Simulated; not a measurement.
The system is EuIn2Ga2, space group I4/mmm.

The structure is tetragonal, space group I4/mmm (No. 139). The conventional cell has a = 4.703 Å, b = 4.703 Å, c = 11.449 Å, α = 90.00°, β = 90.00°, γ = 90.00°. Eu has 8 Ga at 3.55 Å and 8 In at 3.70 Å nearest. In has 4 Ga at 2.85 Å and 4 In at 3.33 Å and 4 Eu at 3.70 Å nearest. Nearest to Ga lie 1 Ga at 2.50 Å and 4 In at 2.85 Å and 4 Eu at 3.55 Å. Relaxed from a cell built as: invented: EuAl2Ga2 (I4/mmm) with In for Al. Farther neighbours are not listed.

```
Eu In Ga
1.0
    -2.35160    2.35160    5.72466
     2.35160   -2.35160    5.72466
     2.35160    2.35160   -5.72466
Eu In Ga
1 2 2
Cartesian
  0.0000 0.0000 0.0000
  0.0000 2.3516 2.8623
  2.3516 0.0000 2.8623
  0.0000 0.0000 6.9748
  0.0000 0.0000 4.4745
```

Method: PBE with U = 7.8 eV on Eu f; plane-wave spin-polarised DFT, collinear, default PAW files, self-consistent single point. Settings: cutoff 420 eV, 12×12×12 k-mesh, Fermi-Dirac occupations, smearing width 0.15 eV, search for lower states off, initial order ferro +, supercell matrix ([1, 0, 0], [0, 1, 0], [0, 0, 1]), start orbitals atoms, starting moments 7 0 0 0 0 μB. The run is spin-polarised. Functional: PBE with U = 7.8 eV on Eu f. This is not the lowest state: the start «antiferro q=(0,0,1/2) +−» had converged 0.18 meV an atom lower before its run was cut in a later stage, so the results are those of an excited state. The program's own search for lower states was off in the run that this rests on. The 4f shell is half filled, so it carries no orbital moment to first order.

What does the calculation give for the site moment?

By Hund's rule a half-filled 4f shell holds seven parallel spins, so Eu carries about 7 μB. The site moments add up to 6.97 μB, near the cell's 7.10 μB; the rest lies between the atoms. Symmetry leaves 3 kinds of site among the 5 atoms, and equivalent atoms carry values of equal size. Of the site moment by atom, the largest in size is 7.00 μB, on Eu1.

Site moment by atom:

| atom | site moment (μB) |
| --- | --- |
| Eu1 | 7.00 |
| In2 | -0.01 |
| In3 | -0.01 |
| Ga4 | -0.01 |
| Ga5 | -0.01 |

Cost of the run (SCF, PBE+U, spin-polarised, EuIn2Ga2, 5 atoms, k-mesh 12×12×12, cutoff 420 eV): 2.4 min of wall time on 2 threads of Arm Neoverse V1, shared host.

[Logs and program files are shortened in this print: banners, set-up blocks, solver, clock and traceback lines can be left out without a mark of their own.]

[Logs are printed without paths, hosts, clocks, repeated set-up lines and the standing remarks that a program may print on its own settings, such as how far it seeks lower states.]

[Hosts, paths, dates, database ids (printed as entryN), source tags and the programs' standing remarks are cut or masked in the printed files.]

[Where a cell is said to come from a database of computed structures, the database is the Materials Project.]
